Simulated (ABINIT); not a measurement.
Two runs on BN (P6_3mc).

The database entry behind the starting cell has ideal inner coordinates that were not refined, so it need not match the best structure at ambient conditions.

It takes space group P6_3mc (No. 186, hexagonal). Conventional cell: a = 2.536 Å, b = 2.536 Å, c = 4.199 Å, α = 90.00°, β = 90.00°, γ = 120.00°. B has 4 N at 1.56 to 1.57 Å nearest. N has 4 B at 1.56 to 1.57 Å nearest. Farther neighbours and most contacts between anions are not listed.

```cif
data_structure
_symmetry_space_group_name_H-M 'P 1'
_symmetry_Int_Tables_number 1
_cell_length_a 2.5360
_cell_length_b 2.5360
_cell_length_c 4.1990
_cell_angle_alpha 90.000
_cell_angle_beta 90.000
_cell_angle_gamma 120.000
_cell_volume 23.39
loop_
_atom_site_label
_atom_site_type_symbol
_atom_site_fract_x
_atom_site_fract_y
_atom_site_fract_z
_atom_site_occupancy
B1 B 0.66667 0.33333 0.00000 1
B2 B 0.33333 0.66667 0.50000 1
N3 N 0.66667 0.33333 0.37500 1
N4 N 0.33333 0.66667 0.87500 1
```

The cell and positions come from the Crystallography Open Database and are kept as given unless a step says otherwise. This is not the form that BN usually takes at ambient conditions.

The first (ABINIT, G0W0 on PBEsol, norm-conserving files, 3×3×2 mesh, 23 bands, screening to 106.1 eV, Godby-Needs plasmon pole) moved the gap on the mesh from 5.04 eV to 6.61 eV.

Question: What gap does the second give (ABINIT, evGW on PBEsol, norm-conserving files, 3×3×2 mesh, 23 bands, screening to 106.1 eV, Godby-Needs plasmon pole, carried to self-consistency)?

7.17 eV, that is +0.56 eV from the first. Updating W too weakens the screening and widens the gap further.

The 3×3×2 mesh is coarse for this cell, which bears on the long-range parts of exchange and screening.

In the updated screening the q = 0 part is built from Kohn-Sham bands under a rigid shift, the other q from the quasiparticle levels.

Wall times in the study that this comes from, which may hold more runs than are used here (ABINIT, PBEsol, BN, 4 atoms, cutoff 36 Ha), all on 4 MPI ranks of Arm Neoverse V2, shared host:

| run | k-mesh | bands | screening cutoff | frequencies | runs | wall time |
| --- | --- | --- | --- | --- | --- | --- |
| SCF | 9×9×6 | – | – | – | 1 | 8 s |
| states at fixed density | 3×3×2 | 27 | – | – | 1 | 2.5 s |
| screening | 3×3×2 | 23 | 3.9 Ha | plasmon pole | 1 | 1.8 s |
| G0W0 self-energy | 3×3×2 | 23 | 3.9 Ha | plasmon pole | 1 | 1.8 s |
| screening, one cycle | 3×3×2 | 23 | 3.9 Ha | plasmon pole | 6 | 1.7 s each |
| evGW self-energy, one cycle | 3×3×2 | 23 | 3.9 Ha | plasmon pole | 3 | 3.5 s each |

Each time is that of one step. Some steps read the files of earlier runs, which need not all be listed here.

[Paths, hosts, dates, memory and timing lines, banners, echoed tables and standing remarks are left out of the program output.]

[Logs are printed without paths, hosts, clocks, repeated set-up lines and the standing remarks that a program may print on its own settings, such as how far it seeks lower states.]

[Runs of the session that timed out or met a known fault of the program may be left out.]

[Hosts, paths, dates, database ids (printed as entryN), source tags and the programs' standing remarks are cut or masked in the printed files.]

[G0W0 gaps are taken among the corrected bands and points alone; a level outside them can change the order at an edge.]

[Where the unnamed code stands beside ABINIT at settings called matched, ABINIT's density can come from a denser mesh and the files from another edition; pairs whose starting gaps differed by over 0.03 eV were left out, so agreement reads better than it is.]
